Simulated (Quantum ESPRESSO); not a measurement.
# The valence band of TiS2 as photoemission sees it, part 22 of 22

Wanted: projected DOS of TiS2, weighted into photoemission and X-ray emission spectra, at several levels of theory.

Quantum ESPRESSO 7.5; DFT, PBE, plane waves, ultrasoft GBRV pseudopotentials, scalar-relativistic (the session's first sound run).

So far. Step 18 (Other settings: self-consistent run: diagonalization = …): Against step 2 (now other solver), the free energy stays within 0.05 meV an atom and the pressure goes from 0.416 GPa to 0.385 GPa. The two runs end at the same energy. Step 21 (Other settings: self-consistent run): Against step 2, the free energy moves by +0.1 meV an atom and the pressure goes from 0.416 GPa to 0.386 GPa.

The database entry behind the starting cell is an old determination (1949), so it need not match the best structure at ambient conditions.

### 23. Projected DOS and spectra

Level of this step: DFT, PBE, plane waves, ultrasoft GBRV pseudopotentials, scalar-relativistic; changed: smearing = "mp", degauss = 0.01029, mixing_beta = 0.1, mixing_mode = "plain" (Quantum ESPRESSO).

projwfc.x splits the states by atom and shell, which the spectra need, since each shell has its own cross section.

The input, projwfc.in:

```
&projwfc
  prefix = 'pes'
  outdir = './tmp'
  filpdos = 'pes'
  ngauss = 0
  degauss = 0.00735
  DeltaE = 0.05
  Emin = -20.18
  Emax = 19.82
/
```

Launch:

```console
$ OMP_NUM_THREADS=1 mpirun -n 4 projwfc.x -nk 4 -in projwfc.in > projwfc.out
```

What it wrote:

```text
[banner, memory and clock lines left out]
Program PROJWFC v.7.5 starts

          URL

     ./tmp/pes.save/

     IMPORTANT: XC functional enforced from input :
     Exchange-correlation= PBE
                           (   1   4   3   4   0   0   0)
     Any further DFT definition will be discarded
     Please, verify this is what you really want

     G-vector sticks info

     Check: negative core charge=   -0.000003

     negative rho (up, down):  1.631E-03 0.000E+00

     Gaussian broadening (read from input): ngauss,degauss=   0    0.007350

     Calling projwave ....

  Problem Sizes
  natomwfc =           18
  nbnd     =           22
  nkstot   =          131
  npwx     =         1681
  nkb      =           54

     Atomic states used for projection
     (read from pseudopotential files):

     state #   1: atom   1 (Ti ), wfc  1 (l=0 m= 1)
     state #   2: atom   1 (Ti ), wfc  2 (l=1 m= 1)
     state #   3: atom   1 (Ti ), wfc  2 (l=1 m= 2)
     state #   4: atom   1 (Ti ), wfc  2 (l=1 m= 3)
     state #   5: atom   1 (Ti ), wfc  3 (l=0 m= 1)
     state #   6: atom   1 (Ti ), wfc  4 (l=2 m= 1)
     state #   7: atom   1 (Ti ), wfc  4 (l=2 m= 2)
     state #   8: atom   1 (Ti ), wfc  4 (l=2 m= 3)
     state #   9: atom   1 (Ti ), wfc  4 (l=2 m= 4)
     state #  10: atom   1 (Ti ), wfc  4 (l=2 m= 5)
     state #  11: atom   2 (S  ), wfc  1 (l=0 m= 1)
     state #  12: atom   2 (S  ), wfc  2 (l=1 m= 1)
     state #  13: atom   2 (S  ), wfc  2 (l=1 m= 2)
     state #  14: atom   2 (S  ), wfc  2 (l=1 m= 3)
     state #  15: atom   3 (S  ), wfc  1 (l=0 m= 1)
     state #  16: atom   3 (S  ), wfc  2 (l=1 m= 1)
     state #  17: atom   3 (S  ), wfc  2 (l=1 m= 2)
     state #  18: atom   3 (S  ), wfc  2 (l=1 m= 3)

 k =   0.0000000000  0.0000000000  0.0000000000
==== e(   1) =   -49.84141 eV ====
     psi = 0.980*[#   1]+0.006*[#  12]+0.006*[#  16]+0.003*[#   5]+0.002*[#  11]
          +0.002*[#  15]
    |psi|^2 = 1.000
==== e(   2) =   -26.06815 eV ====
     psi = 0.989*[#   2]+0.004*[#  11]+0.004*[#  15]+0.001*[#  12]+0.001*[#  16]

    |psi|^2 = 0.999
==== e(   3) =   -26.02294 eV ====
     psi = 0.498*[#   3]+0.498*[#   4]
    |psi|^2 = 0.999
==== e(   4) =   -26.02294 eV ====
     psi = 0.498*[#   3]+0.498*[#   4]
    |psi|^2 = 0.999
==== e(   5) =    -5.93975 eV ====
     psi = 0.340*[#   5]+0.326*[#  11]+0.326*[#  15]+0.008*[#   1]
    |psi|^2 = 1.000
==== e(   6) =    -4.25813 eV ====
     psi = 0.492*[#  11]+0.492*[#  15]+0.008*[#   2]+0.002*[#  12]+0.002*[#  16]

    |psi|^2 = 0.996
==== e(   7) =     2.48309 eV ====
     psi = 0.390*[#  12]+0.390*[#  16]+0.117*[#   6]+0.045*[#   5]+0.021*[#  11]
          +0.021*[#  15]+0.010*[#   1]
    |psi|^2 = 0.994
==== e(   8) =     5.04195 eV ====
     psi = 0.168*[#   9]+0.168*[#  10]+0.130*[#  13]+0.130*[#  14]+0.130*[#  17]
          +0.130*[#  18]+0.064*[#   7]+0.064*[#   8]
    |psi|^2 = 0.984
==== e(   9) =     5.04195 eV ====
     psi = 0.168*[#   9]+0.168*[#  10]+0.130*[#  13]+0.130*[#  14]+0.130*[#  17]
          +0.130*[#  18]+0.064*[#   7]+0.064*[#   8]
    |psi|^2 = 0.984
==== e(  10) =     7.78447 eV ====
     psi = 0.492*[#  12]+0.492*[#  16]+0.002*[#   2]+0.002*[#  11]+0.002*[#  15]

    |psi|^2 = 0.990
==== e(  11) =     7.88042 eV ====
     psi = 0.247*[#  13]+0.247*[#  14]+0.247*[#  17]+0.247*[#  18]+0.001*[#   3]
          +0.001*[#   4]
    |psi|^2 = 0.991
==== e(  12) =     7.88042 eV ====
     psi = 0.247*[#  13]+0.247*[#  14]+0.247*[#  17]+0.247*[#  18]+0.001*[#   3]
          +0.001*[#   4]
    |psi|^2 = 0.991
==== e(  13) =     8.29984 eV ====
     psi = 0.323*[#   7]+0.323*[#   8]+0.155*[#   9]+0.155*[#  10]
    |psi|^2 = 0.959
==== e(  14) =     8.29984 eV ====
     psi = 0.323*[#   7]+0.323*[#   8]+0.155*[#   9]+0.155*[#  10]
    |psi|^2 = 0.959
==== e(  15) =     8.71538 eV ====
     psi = 0.832*[#   6]+0.058*[#  12]+0.058*[#  16]+0.004*[#   5]+0.001*[#  11]
          +0.001*[#  15]+0.001*[#   1]
    |psi|^2 = 0.955
==== e(  16) =    11.25001 eV ====
     psi = 0.157*[#   9]+0.157*[#  10]+0.118*[#  13]+0.118*[#  14]+0.118*[#  17]
          +0.118*[#  18]+0.091*[#   7]+0.091*[#   8]
    |psi|^2 = 0.970
[...]
psi = 0.157*[#   9]+0.157*[#  10]+0.118*[#  13]+0.118*[#  14]+0.118*[#  17]
          +0.118*[#  18]+0.091*[#   7]+0.091*[#   8]
[...]
psi = 0.003*[#  12]+0.003*[#  16]+0.002*[#  11]+0.002*[#  15]
[...]
psi = 0.550*[#   5]+0.135*[#  11]+0.135*[#  15]+0.040*[#  12]+0.040*[#  16]
          +0.001*[#   6]
[...]
psi = 0.046*[#   6]
[...]
k =   0.0000000000  0.0000000000  0.0748902546
[...]
psi = 0.980*[#   1]+0.007*[#  12]+0.007*[#  16]+0.003*[#   5]+0.002*[#  11]
          +0.002*[#  15]
[...]
psi = 0.989*[#   2]+0.004*[#  11]+0.004*[#  15]+0.001*[#  12]+0.001*[#  16]

[...]
psi = 0.498*[#   3]+0.498*[#   4]
[...]
psi = 0.498*[#   3]+0.498*[#   4]
[...]
psi = 0.335*[#   5]+0.326*[#  11]+0.326*[#  15]+0.008*[#   1]+0.002*[#  12]
          +0.002*[#  16]
[...]
+0.003*[#   5]
[...]
+0.025*[#  15]+0.010*[#   1]
[...]
+0.130*[#  18]+0.064*[#   7]+0.064*[#   8]
[...]
+0.130*[#  18]+0.064*[#   7]+0.064*[#   8]
[...]
+0.002*[#   2]+0.001*[#   5]
[...]
+0.001*[#   4]
[...]
+0.001*[#   4]
[...]
+0.001*[#  14]+0.001*[#  17]+0.001*[#  18]
[...]
+0.001*[#  14]+0.001*[#  17]+0.001*[#  18]
[...]
+0.006*[#  15]+0.001*[#   1]
[...]
+0.119*[#  18]+0.092*[#   7]+0.092*[#   8]
[...]
+0.119*[#  18]+0.092*[#   7]+0.092*[#   8]
[...]
psi = 0.043*[#   6]
[...]
k =   0.0000000000  0.0000000000  0.1497805092
[...]
+0.002*[#  15]
[...]
psi = 0.498*[#   3]+0.498*[#   4]
[...]
psi = 0.498*[#   3]+0.498*[#   4]
[...]
+0.006*[#  16]
[...]
+0.008*[#   2]
[...]
+0.036*[#  15]+0.009*[#   1]
[...]
+0.128*[#  18]+0.065*[#   7]+0.065*[#   8]
[...]
+0.128*[#  18]+0.065*[#   7]+0.065*[#   8]
[...]
+0.004*[#   5]+0.002*[#   2]
[...]
+0.012*[#  10]+0.002*[#   5]+0.002*[#  11]+0.002*[#  15]
[...]
+0.101*[#  18]+0.097*[#   7]+0.097*[#   8]+0.007*[#  12]+0.007*[#  16]
          +0.006*[#  11]+0.006*[#  15]+0.003*[#   5]+0.002*[#   6]
[...]
k =   0.0000000000  0.0962250449  0.1497805092
[...]
+0.012*[#   6]+0.003*[#  11]+0.003*[#  15]+0.001*[#   5]
[...]
+0.008*[#  10]+0.006*[#   5]+0.004*[#  11]+0.004*[#  15]
[...]
+0.007*[#  16]+0.005*[#   5]+0.004*[#  11]+0.004*[#  15]
[...]
+0.007*[#   9]+0.007*[#  10]+0.006*[#  11]+0.006*[#  15]
[...]
+0.003*[#   5]+0.002*[#  12]+0.002*[#  16]+0.002*[#   6]
[...]
+0.003*[#  17]+0.003*[#  18]+0.003*[#   7]+0.003*[#   8]
[...]
+0.001*[#   7]+0.001*[#   8]+0.001*[#   9]+0.001*[#  10]
[...]
psi = 0.032*[#   6]+0.002*[#   9]+0.002*[#  10]
[...]
k =   0.0000000000  0.0962250449  0.2246707638
[...]
psi = 0.989*[#   2]+0.004*[#  11]+0.004*[#  15]
[...]
psi = 0.498*[#   3]+0.498*[#   4]
[...]
+0.027*[#   6]+0.008*[#  11]+0.008*[#  15]+0.004*[#   5]
[...]
+0.007*[#  11]+0.007*[#  15]+0.002*[#  12]+0.002*[#  16]
[...]
+0.005*[#  12]+0.005*[#  16]+0.004*[#  11]+0.004*[#  15]
[...]
k =   0.0000000000  0.0962250449 -0.2995610184
[...]
psi = 0.990*[#   2]+0.004*[#  11]+0.004*[#  15]
[...]
psi = 0.498*[#   3]+0.498*[#   4]
[...]
psi = 0.498*[#   3]+0.498*[#   4]
[...]
psi = 0.002*[#  13]+0.002*[#  14]+0.002*[#  17]+0.002*[#  18]
[...]
k =   0.0000000000  0.1924500897  0.0000000000
[...]
psi = 0.486*[#   3]+0.486*[#   4]+0.020*[#   2]+0.002*[#   5]
[...]
psi = 0.498*[#   3]+0.498*[#   4]
[...]
psi = 0.002*[#  13]+0.002*[#  14]+0.002*[#  17]+0.002*[#  18]
[...]
k =   0.0000000000  0.1924500897  0.0748902546
[...]
psi = 0.486*[#   3]+0.486*[#   4]+0.019*[#   2]+0.002*[#   5]
[...]
psi = 0.498*[#   3]+0.498*[#   4]
[...]
psi = 0.002*[#   7]+0.002*[#   8]+0.002*[#   5]
[...]
k =   0.0000000000  0.1924500897  0.1497805092
[...]
psi = 0.498*[#   3]+0.498*[#   4]
[...]
psi = 0.033*[#   6]+0.006*[#   9]+0.006*[#  10]+0.005*[#   5]
[...]
k =   0.0000000000  0.1924500897  0.2246707638
[...]
psi = 0.498*[#   3]+0.498*[#   4]
[...]
k =   0.0000000000  0.1924500897 -0.2995610184
[...]
psi = 0.498*[#   3]+0.498*[#   4]
[...]
k =   0.0000000000  0.2886751346  0.0000000000
[...]
psi = 0.014*[#   6]+0.003*[#   9]+0.003*[#  10]
[...]
k =   0.0000000000  0.2886751346  0.0748902546
[...]
k =   0.0000000000  0.2886751346  0.1497805092
[...]
k =   0.0000000000  0.2886751346  0.2246707638
[...]
k =   0.0000000000  0.2886751346 -0.2995610184
[...]
psi = 0.002*[#   5]+0.001*[#   7]+0.001*[#   8]
[...]
k =   0.0000000000  0.3849001794  0.0000000000
[...]
k =   0.0000000000  0.3849001794  0.0748902546
[...]
+0
[... cut ...]
  16]+0.038*[#  13]+0.038*[#  14]+0.038*[#  17]+0.038*[#  18]
[...]
+0.002*[#   1]
[...]
k =  -0.0833333333  0.3367876570 -0.1497805092
[...]
+0.002*[#   4]
[...]
k =  -0.0833333333  0.3367876570 -0.2246707638
[...]
+0.002*[#  11]+0.002*[#  15]+0.001*[#   2]
[...]
+0.001*[#  17]+0.001*[#  18]
[...]
+0.003*[#   3]+0.003*[#   4]
[...]
+0.001*[#  15]
[...]
+0.001*[#   4]
[...]
+0.010*[#  16]+0.002*[#  11]+0.002*[#  15]
[...]
+0.008*[#  16]+0.003*[#   5]
[...]
+0.032*[#  18]+0.018*[#  11]+0.018*[#  15]
[...]
+0.002*[#  11]+0.002*[#  15]+0.002*[#  12]+0.002*[#  16]
[...]
+0.001*[#  16]
[...]
k =  -0.0833333333  0.4330127019 -0.0748902546
[...]
+0.002*[#  12]+0.002*[#  16]+0.001*[#   5]
[...]
+0.003*[#  15]+0.001*[#   2]+0.001*[#   5]
[...]
+0.001*[#  17]+0.001*[#  18]
[...]
+0.002*[#  17]+0.002*[#  18]
[...]
+0.002*[#   1]
[...]
+0.001*[#   3]+0.001*[#   4]
[...]
+0.003*[#   3]+0.003*[#   4]+0.002*[#   1]
[...]
+0.021*[#   6]+0.004*[#  11]+0.004*[#  15]+0.003*[#   5]
[...]
+0.002*[#   4]
[...]
+0.017*[#  18]+0.011*[#   5]+0.008*[#  11]+0.008*[#  15]
[...]
+0.006*[#  16]
[...]
+0.010*[#  12]+0.010*[#  16]+0.001*[#  11]+0.001*[#  15]
[...]
+0.003*[#  11]+0.003*[#  15]+0.002*[#   5]+0.001*[#   6]
[...]
+0.015*[#  11]+0.015*[#  15]+0.008*[#   6]+0.004*[#   5]
[...]
+0.006*[#  13]+0.006*[#  14]+0.006*[#  17]+0.006*[#  18]+0.003*[#   6]
          +0.002*[#  11]+0.002*[#  15]+0.001*[#   9]+0.001*[#  10]
[...]
+0.011*[#  12]+0.011*[#  16]+0.010*[#   9]+0.010*[#  10]+0.007*[#  11]
          +0.007*[#  15]+0.005*[#   7]+0.005*[#   8]+0.004*[#   6]+0.003*[#   1]

    |psi|^2 = 0.341
==== e(  20) =    16.21439 eV ====
     psi = 0.017*[#   6]+0.010*[#   9]+0.010*[#  10]+0.009*[#   5]+0.002*[#   7]
          +0.002*[#   8]+0.001*[#  13]+0.001*[#  14]+0.001*[#  17]+0.001*[#  18]

    |psi|^2 = 0.056
==== e(  21) =    17.31088 eV ====
     psi = 0.082*[#   5]+0.008*[#  13]+0.008*[#  14]+0.008*[#  17]+0.008*[#  18]
          +0.005*[#  12]+0.005*[#  16]+0.003*[#   6]+0.003*[#  11]+0.003*[#  15]
          +0.002*[#   7]+0.002*[#   8]+0.001*[#   1]+0.001*[#   9]+0.001*[#  10]

    |psi|^2 = 0.139
==== e(  22) =    18.13131 eV ====
     psi = 0.138*[#   5]+0.014*[#  12]+0.014*[#  16]+0.008*[#  13]+0.008*[#  14]
          +0.008*[#  17]+0.008*[#  18]+0.005*[#  11]+0.005*[#  15]+0.004*[#   7]
          +0.004*[#   8]+0.003*[#   6]+0.002*[#   1]+0.001*[#   9]+0.001*[#  10]

    |psi|^2 = 0.222

 k =  -0.0833333333  0.4330127019 -0.1497805092
==== e(   1) =   -49.83105 eV ====
     psi = 0.981*[#   1]+0.003*[#  13]+0.003*[#  14]+0.003*[#  17]+0.003*[#  18]
          +0.002*[#  12]+0.002*[#  16]+0.001*[#   5]
    |psi|^2 = 1.000
==== e(   2) =   -26.13061 eV ====
     psi = 0.491*[#   3]+0.491*[#   4]+0.004*[#  12]+0.004*[#  16]+0.003*[#  11]
          +0.003*[#  15]+0.001*[#   2]+0.001*[#   5]
    |psi|^2 = 0.999
==== e(   3) =   -26.05279 eV ====
     psi = 0.488*[#   3]+0.488*[#   4]+0.017*[#   2]+0.001*[#  13]+0.001*[#  14]
          +0.001*[#  17]+0.001*[#  18]
    |psi|^2 = 0.999
==== e(   4) =   -26.04578 eV ====
     psi = 0.971*[#   2]+0.009*[#   3]+0.009*[#   4]+0.002*[#  13]+0.002*[#  14]
          +0.002*[#  17]+0.002*[#  18]
    |psi|^2 = 0.999
==== e(   5) =    -4.47672 eV ====
     psi = 0.429*[#  11]+0.429*[#  15]+0.090*[#   5]+0.007*[#  12]+0.007*[#  16]
          +0.005*[#  13]+0.005*[#  14]+0.005*[#  17]+0.005*[#  18]
```

Wall time 1.6 s (4 MPI ranks of Intel Xeon Platinum 8488C (Sapphire Rapids), shared host).

This step gave:

| Property | Result |
| --- | --- |
| share of occupied states in no projected shell | 0.0114 of the occupied states in the window |
| DOS at the Fermi level | 0.438 states/eV/cell |

The DOS has structure finer than the step of the table below, so its rows give means over 1 eV, whole bins alone (the curve runs from -15.4 to 9.18 eV). Peaks (eV: height): total -11.9: 6.66, -2.7: 8.11, 1.5: 6.33, 3.2: 3.92; S 3p -4.3: 3.1, -2.7: 5.29, -1.4: 2.56, 3.3: 1.42; Ti 3d -2.7: 2.57, 0.7: 2.54, 1.5: 5.35, 3.1: 2.36; S 3s -11.9: 6.18; Ti 4s -13.1: 0.200, 7.3: 0.390, 7.9: 0.368, 8.4: 0.455.

* holds the states left over by the projection beside any projected weight of its own. DOS against E, zero at the Fermi level; means over each step; values in states/eV/cell:

| E (eV) | total | S 3p | Ti 3d | S 3s | Ti 4s | Ti 4p* |
| --- | --- | --- | --- | --- | --- | --- |
| -14 | 0.0774 | 9.7e-4 | 2.1e-5 | 0.0517 | 0.0247 | 8.4e-5 |
| -13 | 0.848 | 0.0264 | 0.00516 | 0.644 | 0.169 | 0.00385 |
| -12 | 3.07 | 0.0521 | 0.124 | 2.80 | 0.0751 | 0.0194 |
| -11 | 0 | 0 | 0 | 0 | 0 | 0 |
| -10 | 0 | 0 | 0 | 0 | 0 | 0 |
| -9 | 0 | 0 | 0 | 0 | 0 | 0 |
| -8 | 0 | 0 | 0 | 0 | 0 | 0 |
| -7 | 0 | 0 | 0 | 0 | 0 | 0 |
| -6 | 7.0e-4 | 5.1e-4 | 8.3e-5 | 8.7e-6 | 9.0e-5 | 5.0e-6 |
| -5 | 1.26 | 0.951 | 0.156 | 0.0265 | 0.113 | 0.0145 |
| -4 | 2.52 | 1.98 | 0.337 | 0.0679 | 0.0913 | 0.0452 |
| -3 | 3.88 | 2.68 | 1.02 | 0.0542 | 0.0471 | 0.0746 |
| -2 | 2.56 | 2.03 | 0.416 | 0.0482 | 0.0213 | 0.0503 |
| -1 | 1.56 | 1.29 | 0.217 | 0.0159 | 0.00347 | 0.0301 |
| 0 | 0.840 | 0.271 | 0.512 | 0.00824 | 0.00573 | 0.0433 |
| 1 | 2.71 | 0.432 | 2.16 | 0.0123 | 0.0114 | 0.100 |
| 2 | 2.66 | 0.338 | 2.25 | 0.00591 | 0.0216 | 0.0424 |
| 3 | 2.54 | 0.844 | 1.52 | 0.0441 | 0.00410 | 0.126 |
| 4 | 1.46 | 0.480 | 0.887 | 0.0387 | 0.00724 | 0.0505 |
| 5 | 5.2e-4 | 1.3e-5 | 9.5e-6 | 0 | 1.6e-5 | 4.8e-4 |
| 6 | 0.262 | 0.00796 | 0.00493 | 0.00176 | 0.0138 | 0.233 |
| 7 | 1.60 | 0.0919 | 0.0320 | 0.0238 | 0.239 | 1.21 |
| 8 | 2.18 | 0.121 | 0.0509 | 0.0530 | 0.334 | 1.62 |

Maxima picked by a test of local sharpness, so broad peaks and shoulders can be missing; peaks within 0.45 eV of a curve's cut are left out. Valence peaks, by row:

| photon energy (eV) | binding energy (eV) | height (% of the maximum within 13 eV) | main shell | its share (%) |
| --- | --- | --- | --- | --- |
| 21.2 | 4.246 | 49.56 | S 3p | 72.43 |
| 21.2 | 2.696 | 100 | S 3p | 54.96 |
| 100 | 12.1 | 25.9 | S 3s | 84.09 |
| 100 | 4.246 | 46.16 | S 3p | 61.11 |
| 100 | 2.696 | 100 | Ti 3d | 55.74 |
| 1487 | 12.1 | 100 | S 3s | 97.95 |
| 1487 | 4.246 | 36.71 | S 3p | 79.99 |
| 1487 | 2.696 | 55.84 | S 3p | 80.51 |
| 1487 | 1.646 | 38.09 | S 3p | 85.92 |
| 2150 | 12.1 | 100 | S 3s | 98.23 |
| 2150 | 4.246 | 27.69 | S 3p | 76.21 |
| 2150 | 2.696 | 40.41 | S 3p | 79.97 |
| 2150 | 1.646 | 27.93 | S 3p | 84.24 |
| 9252 | 12.1 | 100 | S 3s | 98.41 |
| 9252 | 4.246 | 11.46 | S 3p | 46.82 |
| 9252 | 2.696 | 13.39 | S 3p | 61.32 |

Spectra as before, but with a recipe of its own (widths, and in some runs the light), which changes peak heights and what is resolved: Gaussian 0.3 eV, Lorentzian 0.2 eV plus 0.08 times the binding energy, unpolarised light, analyser at 60°, Fermi edge at 300 K; some photon energies differ too.

Side by side:

| quantity | this run | base run | difference |
| --- | --- | --- | --- |
| DOS at the Fermi level (states/eV/cell) | 0.438 | 0.4293 | 0.00870 |

### 24. Results

```yaml
least_gap_on_the_mesh_and_the_path: under 0.05 eV or none
strongest_listed_peak_within_13_ev_of_the_zero_at_1486p7_ev: 12.1 eV binding, mostly S 3s
strongest_listed_peak_within_13_ev_of_the_zero_at_21p2_ev: 2.7 eV binding, mostly S 3p
ti_3d_centre_of_the_filled_part: -3.31 eV (2.3 states an atom)
pbe: no clear gap, highest Al Kα peak within 13 eV at 12.1 eV (S 3s)
u: gap 0.53 eV, highest Al Kα peak within 13 eV at 12.0 eV (S 3s)
pbesol: no clear gap, highest Al Kα peak within 13 eV at 11.9 eV (S 3s)
another_hubbard_u: gap 1.37 eV, highest Al Kα peak within 13 eV at 12.1 eV (S 3s)
other_settings: no clear gap, highest Al Kα peak within 13 eV at 12.1 eV (S 3s)
other_settings_2: no clear gap, highest Al Kα peak within 13 eV at 12.1 eV (S 3s)
```

What this shows: TiS2 is without a gap at the base level, and its valence spectrum changes with photon energy as the shells' cross sections do. At 21.2 eV the valence spectrum has its highest listed peaks within 10.6 eV at 1.7 eV (S 3p), 2.7 eV (S 3p) and 4.3 eV (S 3p). At 1486.7 eV the valence spectrum has its highest listed peak within 13 eV at 12.1 eV (S 3s). The shell named is the one with most of the intensity, cross sections included, not always the one with most states there. In the main run, from 1486.7 eV towards hard X-rays the S 3s share grows by 22 points, as its cross section falls more slowly with photon energy than those of the shells it gains on. At 21.2 eV the area is led by S 3p (81 %), at 5950 eV by S 3s (88 %), a shell that the model's window at 21.2 eV leaves out. Kohn–Sham levels aren't quasiparticle energies, so peak positions are approximate. Each run has its own recipe for the spectra (widths, photon energies, in some runs the light), so peak heights and places can differ between runs for that reason too. The run has no spin polarisation and ends without a clear gap; a semilocal functional can close a small gap by letting bands overlap.

[Logs are printed without paths, hosts, clocks, repeated set-up lines and the standing remarks that a program may print on its own settings, such as how far it seeks lower states.]

[Hosts, paths, dates, database ids (printed as entryN), source tags and the programs' standing remarks are cut or masked in the printed files.]

[Maps of the electrostatic potential energy from the unnamed code leave out the sawtooth potential of an applied field or a dipole correction, so their vacuum need not be flat; work functions include it.]

[Peak lists hold at most the 14 tallest peaks of each spectrum; further lines can be left out.]
